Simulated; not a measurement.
In doubt: masses and optical values from hybrid runs of this build are listed as unsure (in some of the runs), which bears on the screening that GW takes from such a start.

The crystal is HfS2 (P-3m1).

```xyz
3
Lattice="3.6350 0.0000 0.0000 -1.8175 3.1480 0.0000 0.0000 0.0000 5.8500" Properties=species:S:1:pos:R:3 pbc="T T T"
Hf    0.0000    0.0000    0.0000
S     1.8175    1.0493    4.4054
S     0.0000    2.0987    1.4446
```

Geometry: measured lattice cell, ions relaxed with PBE; the structure entry is the Materials Project's. The runs that relaxed it are not among those shown. Spin-orbit coupling is left out unless a run names it.

Gaps computed with an electronic-structure code without a self-energy: HSE06 1.81 eV, PBE0 2.50 eV and LDA 0.83 eV.

Estimate the G0W0@HSE06 gap with 6×6×4 mesh, 199 empty bands, screening to 120 eV, PAW set soft_1 files.

About 2.22 eV: on its mesh the run moves the gap from 1.82 eV by +0.41 eV. Among the scalar-relativistic levels given, PBE0 is nearest (+0.28 eV). Bands and cutoff are finite, so the gap is not at the basis limit. The miss can reach some tenths of an eV and take either sign; the mesh is an error of its own. The many-body steps are scalar-relativistic: spin-orbit coupling is not in them.

Wall times in the study that this comes from, which may hold more runs than are used here (HfS2, 3 atoms, cutoff 420 eV), all on 1 × NVIDIA H100 80GB HBM3 (shared by up to 6 runs) with 3 threads of AMD EPYC 7R13 (Zen 3), shared host:

| run | level | k-mesh | empty bands | screening cutoff | frequencies | wall time |
| --- | --- | --- | --- | --- | --- | --- |
| SCF and bands | HSE06 | 6×6×4 | – | – | – | 21 s |
| G0W0 | HSE06 | 6×6×4 | 199 | 120 eV | contour deformation | 73 s |
| SCF and bands | PBE0 | 6×6×4 | – | – | – | 26 s |
| SCF and bands | LDA | 12×12×4 | – | – | – | 7.8 s |

[Paths, hosts, dates, memory and timing lines, banners, echoed tables and standing remarks are left out of the program output.]

[Logs are printed without paths, hosts, clocks, repeated set-up lines and the standing remarks that a program may print on its own settings, such as how far it seeks lower states.]

[Runs of the session that timed out or met a known fault of the program may be left out.]

[Cells called generated may have been cut or substituted from an entry of the Crystallography Open Database or the Materials Project.]

[Hosts, paths, dates, database ids (printed as entryN), source tags and the programs' standing remarks are cut or masked in the printed files.]
